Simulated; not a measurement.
# SrGaSnH: doping and the phonons, part 2 of 3

Aim: how do added electrons or holes change the phonons of SrGaSnH? The cell was relaxed beforehand at this level; its volume lies 9.6 % under that of the starting entry.

DFT LDA, scalar-relativistic, plane waves, PAW.

So far. Step 2 (Tighter thresholds): Little changed from the start: no atom moved by 0.005 Å and no cell edge by 0.1 %. The relaxed cell has a = 4.373, c = 4.934 Å (conventional setting).

## Step 4: Phonons, charge -0.6 e/cell

Phonons follow from the second derivative of the energy, found here by linear response.

File input.yaml:

```yaml
crystal:
  lattice:
    - [4.3728926421, 0.0, 0.0]
    - [-2.1864463211, 3.7870361161, 0.0]
    - [0.0, 0.0, 4.9338351924]
  atoms:
    - { symbol: Sr, position: [0.0, 0.0, -0.0020545501] }
    - { symbol: Ga, position: [0.6666666667, 0.3333333333, 0.5975381864] }
    - { symbol: Sn, position: [0.3333333333, 0.6666666667, 0.4483448457] }
    - { symbol: H, position: [0.6666666667, 0.3333333333, 0.945471518] }
total_charge: -0.6
kpoints:
  mp_grid: { grid: [9, 9, 8] }
hamiltonian:
  xc: lda
scf:
  occupations: { method: fermi_dirac, width: 0.1 }
  n_extra_bands: 10
output:
  eigenvalues: true
phonons:
  method: dfpt
```

Started as:

```bash
$ dft run input.yaml --threads 4 --pin off --max-ram 8192MiB --backend cpu --events-out ev --progress --plain --runs-dir out
```

Numbers of over 12 decimals in the logs are rounded to 6 here.

What it wrote:

```text
[...]
Crystal: 4 atoms, lattice volume = 81.706 Å³
Basis set: ecut = 420 eV, 1583 PW (Γ), exchange–correlation on 60×60×72 points (8 copies of the dense FFT grid, shifted against one another)
Bands: 30, of which v1, the nominal top of the filled ones, is band 19 counted from 1 (18 counted from 0)
Symmetry: 6 space group operations
k-points: 185 of 648 (irreducible under 2 space group operations, time reversal used)
[...]
SCF iter   1: F=—  HF=-13043.359312 eV  |F-HF|=—  |Δ(HF+E_count)|=         —  Δρ=5.38e-2  dr2=1.86e0  ethr=1.77e-3  ⟨swp⟩=8.6  Hψ=34341  notcnv=0  defer=107
[...]
SCF iter  13: F=-13042.540657 eV  HF=-13042.540657 eV  |F-HF|=1.82e-12  |Δ(HF+E_count)|=  5.46e-12  Δρ=3.97e-8  dr2=1.39e-12  ethr=1.00e-12  ⟨swp⟩=13.3  Hψ=29163  notcnv=0
SCF 1 converged in 13 iterations: F = -13042.540657 eV  dr2 = 1.39e-12
[...]
DFPT response loops at Γ: preconditioner auto → Kerker (q_TF=auto, 2.408 Å⁻¹) (partly filled bands, converged f_vac=0.000); β = 1.00, the filter's whole step (`scf.mixing.beta` (0.50) is not read by the response loops under this deck's `scf.mixing.preconditioner`; to damp them name `kerker` or `kerker_dos`, under which they read `scf.mixing.beta`, and type it under 1.00, their step now; both keys bind the ground state too); Broyden in place of MSR1
SCF converged after 13 iterations
Free energy (F): -13042.540657 eV
[...]
Internal energy: -13042.486742 eV  (E = F + TS)
E sigma→0 (E₀):  -13042.513699 eV
Entropy (-TS):   -0.053916 eV (-13.479 meV/atom)
Fermi energy:    10.319735 eV
[...]
--- Band table (eV; the first three rows and the last of 185) ---
  k-point 0: bands = [... 15 lower, 4.3097, 7.2149, 8.3805, 8.3805, 9.9311, 12.2235, 12.2235, 12.5834, ... 7 higher]
  k-point 1: bands = [... 15 lower, 3.9952, 7.4732, 8.4575, 8.4575, 10.0499, 11.7494, 11.7494, 12.6491, ... 7 higher]
  k-point 2: bands = [... 15 lower, 3.3450, 8.0091, 8.6752, 8.6752, 10.2611, 11.1409, 11.1409, 12.3180, ... 7 higher]
  k-point 184: bands = [... 15 lower, 2.8864, 4.8294, 6.5991, 7.3709, 11.4790, 11.9017, 12.7487, 13.3980, ... 7 higher]
--- Phonons (Γ-DFPT): 8 representative perturbations + reference, on 185 of 648 k-points (Σ response iterations 31) ---
  k mesh reduced under 2 symmetry operations, with k and −k counted as one. Each operation leaves every solved perturbation unchanged. A smaller set is not used because it would not reduce the number of displacements times k-points to solve
  ASR residual: 1.435e-4 → 0.000e0 eV/Å²; symmetrization residual: 5.966e-6 eV/Å²
  ASR residual per site (eV/Å²): 1.43e-4 2.11e-5 5.33e-5 3.68e-5
  Γ frequencies (cm⁻¹): 0.00 0.00 0.00 100.67 100.67 106.23 119.71 199.22 199.22 657.02 657.02 1158.06
  non-analytic LO–TO correction: not included (Born effective charges unavailable; polar crystals: no LO–TO splitting at Γ)
```

Wall time 92 s (4 threads of Arm Neoverse V2, shared host); peak memory 1.5 GiB.

This step gave:

* point group: 3m

## Step 5: Self-consistent run, charge -0.24 e/cell

input.yaml, as its differences from that of step 4:

```diff
@@ -10,3 +10,3 @@
     - { symbol: H, position: [0.6666666667, 0.3333333333, 0.945471518] }
-total_charge: -0.6
+total_charge: -0.24
 kpoints:
@@ -19,4 +19,5 @@
 output:
+  forces: true
+  stress: true
   eigenvalues: true
-phonons:
-  method: dfpt
+  populations: true
```

What it wrote:

```text
[...]
Crystal: 4 atoms, lattice volume = 81.706 Å³
Basis set: ecut = 420 eV, 1583 PW (Γ)
Bands: 30, of which v1, the nominal top of the filled ones, is band 19 counted from 1 (18 counted from 0)
Symmetry: 6 space group operations
[...]
k-points: 81 of 648 (time reversal used)
[...]
k-point 2: bands = [... 15 lower, 3.4200, 8.0864, 8.7375, 8.7375, 10.3139, 11.2037, 11.2037, 12.4010, ... 7 higher]
  k-point 80: bands = [... 15 lower, 1.8708, 4.7956, 6.1263, 7.5070, 10.8921, 13.0093, 13.0314, 13.5955, ... 7 higher]
--- Löwdin populations: 4 sites ---
  site symbol       q [e]
     0     Sr      8.2681
     1     Ga     13.7591
     2     Sn     14.6100
     3      H      1.2572
  spilling = 0.009038 (of n_electrons = 38.240000)
[key lines of the parts left out:]
SCF converged after 9 iterations
Free energy (F): -13046.220884 eV
Fermi energy:    10.081966 eV
P = ⅓ Tr σ = -1.4466 GPa (-14.466 kbar)
```

The job ended after 6.8 s (4 threads; peak memory 0.47 GiB).

## Step 6: Phonons, charge -0.24 e/cell

input.yaml, as its differences from that of step 5:

```diff
@@ -19,5 +19,4 @@
 output:
-  forces: true
-  stress: true
   eigenvalues: true
-  populations: true
+phonons:
+  method: dfpt
```

What it wrote:

```text
[...]
Crystal: 4 atoms, lattice volume = 81.706 Å³
Basis set: ecut = 420 eV, 1583 PW (Γ), exchange–correlation on 60×60×72 points (8 copies of the dense FFT grid, shifted against one another)
Bands: 30, of which v1, the nominal top of the filled ones, is band 19 counted from 1 (18 counted from 0)
Symmetry: 6 space group operations
k-points: 185 of 648 (irreducible under 2 space group operations, time reversal used)
[...]
k-point 1: bands = [... 15 lower, 4.0650, 7.5532, 8.5223, 8.5223, 10.1096, 11.8106, 11.8106, 12.7102, ... 7 higher]
  k-point 2: bands = [... 15 lower, 3.4199, 8.0864, 8.7376, 8.7376, 10.3139, 11.2037, 11.2037, 12.4010, ... 7 higher]
  k-point 184: bands = [... 15 lower, 2.9475, 4.8876, 6.6598, 7.4734, 11.5518, 11.9716, 12.8234, 13.4615, ... 7 higher]
[...]
ASR residual: 1.442e-4 → 0.000e0 eV/Å²; symmetrization residual: 1.022e-5 eV/Å²
  ASR residual per site (eV/Å²): 1.44e-4 1.79e-5 2.89e-5 5.57e-5
[...]
[key lines of the parts left out:]
SCF converged after 12 iterations
Free energy (F): -13046.220884 eV
Fermi energy:    10.081981 eV
```

Run time: 89 s. Hardware: 4 threads; peak memory 1.5 GiB.

## Step 7: Ground state, charge -0.08 e/cell

input.yaml, as its differences from that of step 6:

```diff
@@ -10,3 +10,3 @@
     - { symbol: H, position: [0.6666666667, 0.3333333333, 0.945471518] }
-total_charge: -0.24
+total_charge: -0.08
 kpoints:
@@ -19,4 +19,5 @@
 output:
+  forces: true
+  stress: true
   eigenvalues: true
-phonons:
-  method: dfpt
+  populations: true
```

What it wrote:

```text
[...]
Crystal: 4 atoms, lattice volume = 81.706 Å³
Basis set: ecut = 420 eV, 1583 PW (Γ)
Bands: 30, of which v1, the nominal top of the filled ones, is band 19 counted from 1 (18 counted from 0)
Symmetry: 6 space group operations
[...]
k-points: 81 of 648 (time reversal used)
[...]
k-point 2: bands = [... 15 lower, 3.4602, 8.1246, 8.7626, 8.7626, 10.3326, 11.2295, 11.2295, 12.4448, ... 7 higher]
  k-point 80: bands = [... 15 lower, 1.8892, 4.8269, 6.1446, 7.5612, 10.9361, 13.0366, 13.0544, 13.6311, ... 7 higher]
--- Löwdin populations: 4 sites ---
  site symbol       q [e]
     0     Sr      8.2599
     1     Ga     13.7008
     2     Sn     14.5716
     3      H      1.2476
  spilling = 0.007882 (of n_electrons = 38.080000)
[key lines of the parts left out:]
SCF converged after 9 iterations
Free energy (F): -13047.814199 eV
Fermi energy:    9.810554 eV
P = ⅓ Tr σ = -0.4839 GPa (-4.839 kbar)
```

Run time: 6.3 s. Hardware: 4 threads; peak memory 0.46 GiB; 24 s of CPU time.

## Step 8: Phonons, charge -0.08 e/cell

input.yaml, as its differences from that of step 7:

```diff
@@ -19,5 +19,4 @@
 output:
-  forces: true
-  stress: true
   eigenvalues: true
-  populations: true
+phonons:
+  method: dfpt
```

What it wrote:

```text
[...]
Crystal: 4 atoms, lattice volume = 81.706 Å³
Basis set: ecut = 420 eV, 1583 PW (Γ), exchange–correlation on 60×60×72 points (8 copies of the dense FFT grid, shifted against one another)
Bands: 30, of which v1, the nominal top of the filled ones, is band 19 counted from 1 (18 counted from 0)
Symmetry: 6 space group operations
k-points: 185 of 648 (irreducible under 2 space group operations, time reversal used)
[...]
k-point 1: bands = [... 15 lower, 4.1029, 7.5927, 8.5493, 8.5493, 10.1314, 11.8346, 11.8346, 12.7351, ... 7 higher]
  k-point 2: bands = [... 15 lower, 3.4602, 8.1246, 8.7627, 8.7627, 10.3326, 11.2295, 11.2295, 12.4448, ... 7 higher]
  k-point 184: bands = [... 15 lower, 2.9775, 4.9129, 6.6809, 7.5245, 11.5850, 12.0032, 12.8612, 13.4853, ... 7 higher]
[...]
ASR residual: 3.269e-5 → 0.000e0 eV/Å²; symmetrization residual: 3.998e-6 eV/Å²
  ASR residual per site (eV/Å²): 3.00e-5 1.20e-5 1.64e-5 3.27e-5
[...]
[key lines of the parts left out:]
SCF converged after 14 iterations
Free energy (F): -13047.814199 eV
Fermi energy:    9.810575 eV
```

The job ended after 92 s (4 threads; peak memory 1.5 GiB).

## Step 9: Ground state, charge 0 e/cell

input.yaml, as its differences from that of step 8:

```diff
@@ -10,3 +10,2 @@
     - { symbol: H, position: [0.6666666667, 0.3333333333, 0.945471518] }
-total_charge: -0.08
 kpoints:
@@ -19,4 +18,5 @@
 output:
+  forces: true
+  stress: true
   eigenvalues: true
-phonons:
-  method: dfpt
+  populations: true
```

What it wrote:

```text
[...]
Crystal: 4 atoms, lattice volume = 81.706 Å³
Basis set: ecut = 420 eV, 1583 PW (Γ)
Bands: 29, of which v1, the nominal top of the filled ones, is band 19 counted from 1 (18 counted from 0)
Symmetry: 6 space group operations
[...]
k-points: 81 of 648 (time reversal used)
[...]
k-point 2: bands = [... 15 lower, 3.4845, 8.1459, 8.7734, 8.7734, 10.3397, 11.2406, 11.2406, 12.4700, ... 6 higher]
  k-point 80: bands = [... 15 lower, 1.8981, 4.8458, 6.1492, 7.5909, 10.9596, 13.0503, 13.0655, 13.6511, ... 6 higher]
--- Löwdin populations: 4 sites ---
  site symbol       q [e]
     0     Sr      8.2550
     1     Ga     13.6713
     2     Sn     14.5512
     3      H      1.2436
  spilling = 0.007338 (of n_electrons = 38.000000)
[key lines of the parts left out:]
SCF converged after 7 iterations
Free energy (F): -13048.588206 eV
Fermi energy:    9.373378 eV
P = ⅓ Tr σ = 0.0050 GPa (0.050 kbar)
```

The job ended after 5.9 s (4 threads; peak memory 0.45 GiB).

At this level the gap is 0.48 eV on the k-mesh of the self-consistent run, which can miss the band edges.

## Step 10: Phonons, charge 0 e/cell

input.yaml, as its differences from that of step 9:

```diff
@@ -18,5 +18,4 @@
 output:
-  forces: true
-  stress: true
   eigenvalues: true
-  populations: true
+phonons:
+  method: dfpt
```

What it wrote:

```text
[...]
Crystal: 4 atoms, lattice volume = 81.706 Å³
Basis set: ecut = 420 eV, 1583 PW (Γ), exchange–correlation on 60×60×72 points (8 copies of the dense FFT grid, shifted against one another)
Bands: 29, of which v1, the nominal top of the filled ones, is band 19 counted from 1 (18 counted from 0)
Symmetry: 6 space group operations
k-points: 185 of 648 (irreducible under 2 space group operations, time reversal used)
[...]
k-point 1: bands = [... 15 lower, 4.1259, 7.6146, 8.5613, 8.5613, 10.1402, 11.8440, 11.8440, 12.7458, ... 6 higher]
  k-point 2: bands = [... 15 lower, 3.4844, 8.1458, 8.7733, 8.7733, 10.3396, 11.2406, 11.2406, 12.4700, ... 6 higher]
  k-point 184: bands = [... 15 lower, 2.9938, 4.9259, 6.6875, 7.5527, 11.6016, 12.0189, 12.8823, 13.4941, ... 6 higher]
[...]
ASR residual: 2.432e-4 → 0.000e0 eV/Å²; symmetrization residual: 3.925e-6 eV/Å²
  ASR residual per site (eV/Å²): 2.43e-4 9.91e-6 1.65e-5 1.89e-5
[...]
[key lines of the parts left out:]
SCF converged after 10 iterations
Free energy (F): -13048.588207 eV
Fermi energy:    9.373318 eV
```

Run time: 88 s. Hardware: 4 threads; peak memory 1.5 GiB; 5.5 min of CPU time.

## Step 11: Self-consistent run, charge 0.08 e/cell

input.yaml, as its differences from that of step 10:

```diff
@@ -10,2 +10,3 @@
     - { symbol: H, position: [0.6666666667, 0.3333333333, 0.945471518] }
+total_charge: 0.08
 kpoints:
@@ -18,4 +19,5 @@
 output:
+  forces: true
+  stress: true
   eigenvalues: true
-phonons:
-  method: dfpt
+  populations: true
```

What it wrote:

```text
[...]
Crystal: 4 atoms, lattice volume = 81.706 Å³
Basis set: ecut = 420 eV, 1583 PW (Γ)
Bands: 29, of which v1, the nominal top of the filled ones, is band 19 counted from 1 (18 counted from 0)
Symmetry: 6 space group operations
[...]
k-points: 81 of 648 (time reversal used)
[...]
k-point 2: bands = [... 15 lower, 3.4917, 8.1532, 8.7744, 8.7744, 10.3415, 11.2537, 11.2537, 12.4943, ... 6 higher]
  k-point 80: bands = [... 15 lower, 1.8964, 4.8554, 6.1527, 7.6059, 10.9832, 13.0659, 13.0824, 13.6845, ... 6 higher]
--- Löwdin populations: 4 sites ---
  site symbol       q [e]
     0     Sr      8.2514
     1     Ga     13.6496
     2     Sn     14.5140
     3      H      1.2350
  spilling = 0.007121 (of n_electrons = 37.920000)
[key lines of the parts left out:]
SCF converged after 9 iterations
Free energy (F): -13049.306654 eV
Fermi energy:    8.812716 eV
P = ⅓ Tr σ = 0.6457 GPa (6.457 kbar)
```

Run time: 6.1 s. Hardware: 4 threads; peak memory 0.45 GiB.

## Step 12: Phonons, charge 0.08 e/cell

input.yaml, as its differences from that of step 11:

```diff
@@ -19,5 +19,4 @@
 output:
-  forces: true
-  stress: true
   eigenvalues: true
-  populations: true
+phonons:
+  method: dfpt
```

What it wrote:

```text
[...]
Crystal: 4 atoms, lattice volume = 81.706 Å³
Basis set: ecut = 420 eV, 1583 PW (Γ), exchange–correlation on 60×60×72 points (8 copies of the dense FFT grid, shifted against one another)
Bands: 29, of which v1, the nominal top of the filled ones, is band 19 counted from 1 (18 counted from 0)
Symmetry: 6 space group operations
k-points: 185 of 648 (irreducible under 2 space group operations, time reversal used)
[...]
k-point 1: bands = [... 15 lower, 4.1304, 7.6243, 8.5640, 8.5640, 10.1450, 11.8556, 11.8556, 12.7675, ... 6 higher]
  k-point 2: bands = [... 15 lower, 3.4917, 8.1532, 8.7744, 8.7744, 10.3415, 11.2537, 11.2537, 12.4942, ... 6 higher]
  k-point 184: bands = [... 15 lower, 2.9932, 4.9325, 6.6912, 7.5674, 11.6166, 12.0381, 12.9085, 13.5019, ... 6 higher]
[...]
ASR residual: 7.488e-5 → 0.000e0 eV/Å²; symmetrization residual: 8.846e-6 eV/Å²
  ASR residual per site (eV/Å²): 3.80e-5 9.97e-6 7.49e-5 8.36e-6
[...]
[key lines of the parts left out:]
SCF converged after 13 iterations
Free energy (F): -13049.306654 eV
Fermi energy:    8.812705 eV
```

It took 84 s on 4 threads; peak memory 1.5 GiB; 5.3 min of CPU time.

## Step 13: Ground state, charge 0.24 e/cell

input.yaml, as its differences from that of step 12:

```diff
@@ -10,3 +10,3 @@
     - { symbol: H, position: [0.6666666667, 0.3333333333, 0.945471518] }
-total_charge: 0.08
+total_charge: 0.24
 kpoints:
@@ -19,4 +19,5 @@
 output:
+  forces: true
+  stress: true
   eigenvalues: true
-phonons:
-  method: dfpt
+  populations: true
```

What it wrote:

```text
[...]
Crystal: 4 atoms, lattice volume = 81.706 Å³
Basis set: ecut = 420 eV, 1583 PW (Γ)
Bands: 29, of which v1, the nominal top of the filled ones, is band 19 counted from 1 (18 counted from 0)
Symmetry: 6 space group operations
[...]
k-points: 81 of 648 (time reversal used)
[...]
k-point 2: bands = [... 15 lower, 3.5053, 8.1662, 8.7822, 8.7822, 10.3508, 11.2833, 11.2833, 12.5344, ... 6 higher]
  k-point 80: bands = [... 15 lower, 1.9005, 4.8755, 6.1679, 7.6308, 11.0289, 13.0981, 13.1161, 13.7467, ... 6 higher]
--- Löwdin populations: 4 sites ---
  site symbol       q [e]
     0     Sr      8.2443
     1     Ga     13.6092
     2     Sn     14.4358
     3      H      1.2176
  spilling = 0.006704 (of n_electrons = 37.760000)
[key lines of the parts left out:]
SCF converged after 9 iterations
Free energy (F): -13050.695734 eV
Fermi energy:    8.581449 eV
P = ⅓ Tr σ = 2.0063 GPa (20.063 kbar)
```

It took 6.6 s on 4 threads; peak memory 0.47 GiB; 25 s of CPU time.

(Continued in part 3 of 3.)

[Launcher and loader lines and one remark on files are left out of these logs.]

[Logs are printed without paths, hosts, clocks, repeated set-up lines and the standing remarks that a program may print on its own settings, such as how far it seeks lower states.]

[Hosts, paths, dates, database ids (printed as entryN), source tags and the programs' standing remarks are cut or masked in the printed files.]
